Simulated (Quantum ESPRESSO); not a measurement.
# YCoC: which magnetic order is lowest, part 2 of 2

A self-consistent run ends on one state, which hangs on the start. Several orders of YCoC are started in Quantum ESPRESSO and their energies compared.

Quantum ESPRESSO 7.5; PBE; plane waves with GBRV 1.5 PBE potentials, no spin-orbit coupling.

So far, absolute magnetization (μB): step 2 (run 1 (ferro ++)) 0.871.

## 3. Run 2, typed as antiferro +−

pw.py

```python
from ase import Atoms
from ase.calculators.espresso import Espresso, EspressoProfile

atoms = Atoms(['Y', 'Y', 'Co', 'Co', 'C', 'C'],
    cell=[[3.627138, 0.0, 0.0],
         [0.0, 3.627138, 0.0],
         [0.0, 0.0, 6.91468143]],
    scaled_positions=[[0.0, 0.0, 0.75],
         [0.0, 0.0, 0.25],
         [0.5, 0.5, 0.0],
         [0.5, 0.5, 0.5],
         [0.5, 0.0, 0.5],
         [0.0, 0.5, 0.0]],
    pbc=True,
    magmoms=[0.0, 0.0, 2.0, -2.0, 0.0, 0.0])
input_data = {
    'control': {'calculation': 'scf', 'prefix': 'pwscf', 'outdir': './tmp', 'disk_io': 'nowf'},
    'system': {'ecutwfc': 40.0, 'ecutrho': 280.0, 'nbnd': 43, 'occupations': 'smearing', 'smearing': 'fd', 'degauss': 0.00734986, 'nspin': 2},
    'electrons': {'conv_thr': 1.2e-08, 'electron_maxstep': 150, 'mixing_beta': 0.3, 'diagonalization': 'cg'},
}
atoms.calc = Espresso(
    profile=EspressoProfile(command='mpirun -n 2 pw.x -nk 2', pseudo_dir='pseudo'),
    pseudopotentials={'C': 'c_pbe_v1.2.uspp.F.UPF', 'Y': 'y_pbe_v1.4.uspp.F.UPF', 'Co': 'co_pbe_v1.2.uspp.F.UPF'},
    input_data=input_data,
    kpts=(8, 8, 4),
    koffset=(0, 0, 0))
atoms.get_potential_energy()
energy = atoms.calc.results['free_energy']
print(f'free energy: {energy:.6f} eV')
print('site moments (muB):', atoms.get_magnetic_moments().round(3))
```

The run is started by

```sh
OMP_NUM_THREADS=1 python3 pw.py > pw.log
```

The program printed:

```text
[banner, memory and clock lines left out]
free energy: -10962.614049 eV
site moments (muB): [ 0.     0.    -0.002  0.    -0.     0.   ]

--- espresso.pwo ---
Program PWSCF v.7.5 starts

Warning: card &CELL ignored
Warning: card &FCP ignored
Warning: card &RISM ignored

     Message from routine setup:
     using ibrav=0 with symmetry is DISCOURAGED, use correct ibrav instead

     bravais-lattice index     =            0
     lattice parameter (alat)  =       6.8543  a.u.
     unit-cell volume          =     613.8990 (a.u.)^3
     number of atoms/cell      =            6
     number of atomic types    =            4
     number of electrons       =        64.00
     number of Kohn-Sham states=           43
     kinetic-energy cutoff     =      40.0000  Ry
     charge density cutoff     =     280.0000  Ry
     scf convergence threshold =      1.2E-08
     mixing beta               =       0.3000
     number of iterations used =            8  plain     mixing
     Exchange-correlation= SLA  PW   PBE  PBE
                           (   1   4   3   4   0   0   0)

     celldm(1)=   6.854297  celldm(2)=   0.000000  celldm(3)=   0.000000
     celldm(4)=   0.000000  celldm(5)=   0.000000  celldm(6)=   0.000000

     crystal axes: (cart. coord. in units of alat)
               a(1) = (   1.000000   0.000000   0.000000 )
               a(2) = (   0.000000   1.000000   0.000000 )
               a(3) = (   0.000000   0.000000   1.906374 )

     reciprocal axes: (cart. coord. in units 2 pi/alat)
               b(1) = (  1.000000  0.000000  0.000000 )
               b(2) = (  0.000000  1.000000  0.000000 )
               b(3) = (  0.000000  0.000000  0.524556 )

     PseudoPot. # 1 for Y  read from file:
     y_pbe_v1.4.uspp.F.UPF
     Pseudo is Ultrasoft + core correction, Zval = 11.0

     PseudoPot. # 2 for Co read from file:
     co_pbe_v1.2.uspp.F.UPF
     Pseudo is Ultrasoft + core correction, Zval = 17.0

     PseudoPot. # 3 for Co read from file:
     co_pbe_v1.2.uspp.F.UPF
     Pseudo is Ultrasoft + core correction, Zval = 17.0

     PseudoPot. # 4 for C  read from file:
     c_pbe_v1.2.uspp.F.UPF
     Pseudo is Ultrasoft + core correction, Zval =  4.0

     atomic species   valence    mass     pseudopotential
     Y                11.00    88.90584     Y ( 1.00)
     Co               17.00    58.93319     Co( 1.00)
     Co1              17.00    58.93319     Co( 1.00)
     C                 4.00    12.01100     C ( 1.00)

     Starting magnetic structure
     atomic species   magnetization
     Y               0.000
     Co              0.118
     Co1            -0.118
     C               0.000

      8 Sym. Ops., with inversion, found

   Cartesian axes

     site n.     atom                  positions (alat units)
         1        Y      tau(   1) = (   0.0000000   0.0000000   1.4297805  )
         2        Y      tau(   2) = (   0.0000000   0.0000000   0.4765935  )
         3        Co     tau(   3) = (   0.5000000   0.5000000   0.0000000  )
         4        Co1    tau(   4) = (   0.5000000   0.5000000   0.9531870  )
         5        C      tau(   5) = (   0.5000000   0.0000000   0.9531870  )
         6        C      tau(   6) = (   0.0000000   0.5000000   0.0000000  )

     number of k points=    75  Fermi-Dirac smearing, width (Ry)=  0.0073
                       cart. coord. in units 2pi/alat
        k(    1) = (   0.0000000   0.0000000   0.0000000), wk =   0.0039062
        k(    2) = (   0.0000000   0.0000000   0.1311390), wk =   0.0078125
        k(    3) = (   0.0000000   0.0000000  -0.2622780), wk =   0.0039062
        k(    4) = (   0.0000000   0.1250000   0.0000000), wk =   0.0078125
        k(    5) = (   0.0000000   0.1250000   0.1311390), wk =   0.0156250
        [... 70 further k-points ...]

     Dense  grid:    48629 G-vectors     FFT dimensions: (  40,  40,  72)

     Smooth grid:    20965 G-vectors     FFT dimensions: (  27,  27,  54)

     Check: negative core charge=   -0.000020
     Generating pointlists ...
     new r_m :   0.2849 (alat units)  1.9530 (a.u.) for type    1
     new r_m :   0.2063 (alat units)  1.4137 (a.u.) for type    2
     new r_m :   0.2063 (alat units)  1.4137 (a.u.) for type    3
     new r_m :   0.2063 (alat units)  1.4137 (a.u.) for type    4

     Initial potential from superposition of free atoms

     starting charge      61.9910, renormalised to      64.0000
     Starting wfcs are   60 randomized atomic wfcs

     Self-consistent Calculation

     iteration #  1     ecut=    40.00 Ry     beta= 0.30
     CG style diagonalization
     ethr =  1.00E-02,  avg # of iterations =  2.5

     total energy              =    -793.63852958 Ry
     estimated scf accuracy    <      30.73678967 Ry

     total magnetization       =     0.00 Bohr mag/cell
     absolute magnetization    =     3.38 Bohr mag/cell

     iteration #  2     ecut=    40.00 Ry     beta= 0.30
     CG style diagonalization
     ethr =  1.00E-02,  avg # of iterations =  4.3

     total energy              =    -804.90499742 Ry
     estimated scf accuracy    <      36.89952689 Ry

     total magnetization       =    -0.00 Bohr mag/cell
     absolute magnetization    =     0.43 Bohr mag/cell

     [... further iterations left out ...]

     iteration # 31     ecut=    40.00 Ry     beta= 0.30
     CG style diagonalization
     ethr =  1.36E-10,  avg # of iterations =  3.5

     total energy              =    -805.73734157 Ry
     estimated scf accuracy    <       0.00000002 Ry

     total magnetization       =    -0.00 Bohr mag/cell
     absolute magnetization    =     0.01 Bohr mag/cell

     iteration # 32     ecut=    40.00 Ry     beta= 0.30
     CG style diagonalization
     ethr =  3.35E-11,  avg # of iterations =  3.8

     Magnetic moment per site  (integrated on atomic sphere of radius R)
     atom   1 (R=0.285)  charge=  7.8893  magn=  0.0000
     atom   2 (R=0.285)  charge=  7.8893  magn=  0.0000
     atom   3 (R=0.206)  charge= 13.8623  magn= -0.0022
     atom   4 (R=0.206)  charge= 13.8622  magn=  0.0001
     atom   5 (R=0.206)  charge=  2.5840  magn= -0.0001
     atom   6 (R=0.206)  charge=  2.5840  magn=  0.0001

     End of self-consistent calculation

     Number of k-points >= 100: set verbosity='high' to print the bands.

     the Fermi energy is    12.3900 ev

!    total energy              =    -805.73734165 Ry
     estimated scf accuracy    <          9.6E-09 Ry
     smearing contrib. (-TS)   =      -0.01037475 Ry
     internal energy E=F+TS    =    -805.72696690 Ry

     The total energy is F=E-TS. E is the sum of the following terms:
     one-electron contribution =    -479.72583304 Ry
     hartree contribution      =     269.07101264 Ry
     xc contribution           =    -127.22999378 Ry
     ewald contribution        =    -467.84215272 Ry

     total magnetization       =    -0.00 Bohr mag/cell
     absolute magnetization    =     0.00 Bohr mag/cell

     convergence has been achieved in  32 iterations
```

Elapsed: 11 min, on 2 MPI ranks of Arm Neoverse V2, shared host; peak memory 0.68 GiB; 22 min of CPU time.

Spin moment in the atom's sphere by atom:

```
atom  spin moment in the atom's sphere (μB)
  Y1                                 0.0000
  Y2                                 0.0000
 Co3                                -0.0022
 Co4                                 0.0001
  C5                                -0.0001
  C6                                 0.0001
```

This step gave:

```
smearing term TS       : 0.1412 eV
magnetization          : 0 μB
absolute magnetization : 0 μB
final state            : non-magnetic
```

## 4. Start 3: no spin polarisation

pw.py, as its differences from that of step 3:

```diff
@@ -13,7 +13,6 @@
          [0.0, 0.5, 0.0]],
-    pbc=True,
-    magmoms=[0.0, 0.0, 2.0, -2.0, 0.0, 0.0])
+    pbc=True)
 input_data = {
     'control': {'calculation': 'scf', 'prefix': 'pwscf', 'outdir': './tmp', 'disk_io': 'nowf'},
-    'system': {'ecutwfc': 40.0, 'ecutrho': 280.0, 'nbnd': 43, 'occupations': 'smearing', 'smearing': 'fd', 'degauss': 0.00734986, 'nspin': 2},
+    'system': {'ecutwfc': 40.0, 'ecutrho': 280.0, 'nbnd': 43, 'occupations': 'smearing', 'smearing': 'fd', 'degauss': 0.00734986},
     'electrons': {'conv_thr': 1.2e-08, 'electron_maxstep': 150, 'mixing_beta': 0.3, 'diagonalization': 'cg'},
@@ -29,2 +28 @@
 print(f'free energy: {energy:.6f} eV')
-print('site moments (muB):', atoms.get_magnetic_moments().round(3))
```

The run is started by

```sh
OMP_NUM_THREADS=1 python3 pw.py > pw.log
```

The program printed:

```text
     [... lines left out ...]
free energy: -10962.614156 eV
--- espresso.pwo ---
Program PWSCF v.7.5 starts
     [... lines left out ...]
     number of atoms/cell      =            6
     [... lines left out ...]
     number of electrons       =        64.00
     number of Kohn-Sham states=           43
     kinetic-energy cutoff     =      40.0000  Ry
     charge density cutoff     =     280.0000  Ry
     scf convergence threshold =      1.2E-08
     [... lines left out ...]
     16 Sym. Ops., with inversion, found ( 8 have fractional translation)
     [... lines left out ...]
     number of k points=    45  Fermi-Dirac smearing, width (Ry)=  0.0073
     [... lines left out ...]
     iteration # 27     ecut=    40.00 Ry     beta= 0.30
     [... lines left out ...]
     the Fermi energy is    12.3900 ev
!    total energy              =    -805.73734953 Ry
     estimated scf accuracy    <       0.00000001 Ry
     smearing contrib. (-TS)   =      -0.01037500 Ry
     [... lines left out ...]
     convergence has been achieved in  27 iterations
```

Wall time 2.9 min (2 MPI ranks); peak memory 0.46 GiB; 5.7 min of CPU time.

Read from the output:

- smearing term TS: 0.1412 eV
- final state: non-magnetic (no spin polarisation)

## 5. Energies of the orders

An order is kept where moments of 0.15 μB or more survive with the typed signs; meshes match where a doubled cell samples the same k points as the first cell.

Orders:

```csv
start,final state,typed order kept,energy over the lowest (meV a seeded atom),largest site moment (μB),net moment (μB a cell of the first run),mesh matched,CPU time (s)
ferro ++,ferromagnetic,yes,0,0.334,0.6439,yes,563.2
antiferro +-,non-magnetic,no,1.742,0.002202,0.001985,yes,1333
no spin polarisation,non-magnetic,-,1.688,0,0,yes,341.6
```

## 6. Outcome

```
lowest state found    : ferromagnetic (from ferro ++)
largest site moment   : 0.334 μB
state without moments : 1.69 meV a seeded atom higher
```

**Reading.** At this level spin polarisation gains little. 1 start lost its moments. Only these 3 starts were compared; other wavevectors, canted and longer-period orders were not. Energies are free energies at an electronic temperature of 1160 K, which lowers moments and differences where the moments are itinerant.

[Logs and program files are shortened in this print: banners, set-up blocks, solver, clock and traceback lines can be left out without a mark of their own.]

[Logs are printed without paths, hosts, clocks, repeated set-up lines and the standing remarks that a program may print on its own settings, such as how far it seeks lower states.]

[Hosts, paths, dates, database ids (printed as entryN), source tags and the programs' standing remarks are cut or masked in the printed files.]

[Where a cell is said to come from a database of computed structures, the database is the Materials Project.]
